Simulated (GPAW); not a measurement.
CaF2 (Fm-3m): ε∞ against the local-field cutoff

The size of the dielectric matrix of CaF2 (Fm-3m) is raised step by step, on the same bands.

Symmetry: Fm-3m, No. 225, cubic system. Conventional cell: a = 5.462 Å, b = 5.462 Å, c = 5.462 Å, α = 90.00°, β = 90.00°, γ = 90.00°. Ca on site a has 8 F at 2.37 Å as nearest neighbours. F on site c has 4 Ca at 2.37 Å as nearest neighbours.

Method: GPAW 26.7.0, PBE, RPA, k-mesh 11×11×11, Lorentzian half width 0.15 eV.

Launch of the response step: `OMP_NUM_THREADS=1 python df.py`. The series took 98 s in all, its band step included, on 1 thread of Arm Neoverse V1 (shared host).

```tsv
cutoff (eV)	time of the step (s)	ε∞
40	8	2.2539
60	10	2.1794
100	11	2.1711
150	17	?
```

The number of plane waves grows as cutoff^(3/2); a common extrapolation takes the result as linear in its inverse.

Working, on the rows shown:

| x = cutoff^(−3/2) (eV^−3/2) | y = ε∞ |
| --- | --- |
| 0.00395285 | 2.2539 |
| 0.00215166 | 2.1794 |
| 0.001 | 2.1711 |

Means: x̄ = 0.0023682, ȳ = 2.2015. Σ(x − x̄)(y − ȳ) = 0.0001294, Σ(x − x̄)² = 4.430e-06. Slope = 0.0001294 / 4.430e-06 = 29.21; intercept = ȳ − slope · x̄ = 2.1323. The line misses the rows shown by at most 0.016.

What does the fit predict for the withheld row, and how well does it do?

At x = 0.00054433 the line gives y = 2.1482. The run gave 2.1565, so the extrapolation is off by 0.0083, 9 % of the range in the table. The law describes these rows poorly: it misses even the rows shown by over a tenth of the range.

Refitted with all rows, the slope is 27.57 and the intercept 2.1375. The line reaches 2.138 at infinite cutoff, 0.9 % from the last run, while the last two runs differ by 0.67 %. ε∞ moves in steps as shells of reciprocal vectors enter, so the limit is good only to about the larger of these. Excitons are left out; PBE gaps are as a rule too small. The values come from a sum over the points of one k-mesh and carry its error, which grows as the direct gap shrinks. This version of GPAW has incomplete matrix elements in the optical limit, which can lower ε − 1 by up to a tenth where first-row anions or d states rule.

[Logs are printed without paths, hosts, clocks, repeated set-up lines and the standing remarks that a program may print on its own settings, such as how far it seeks lower states.]
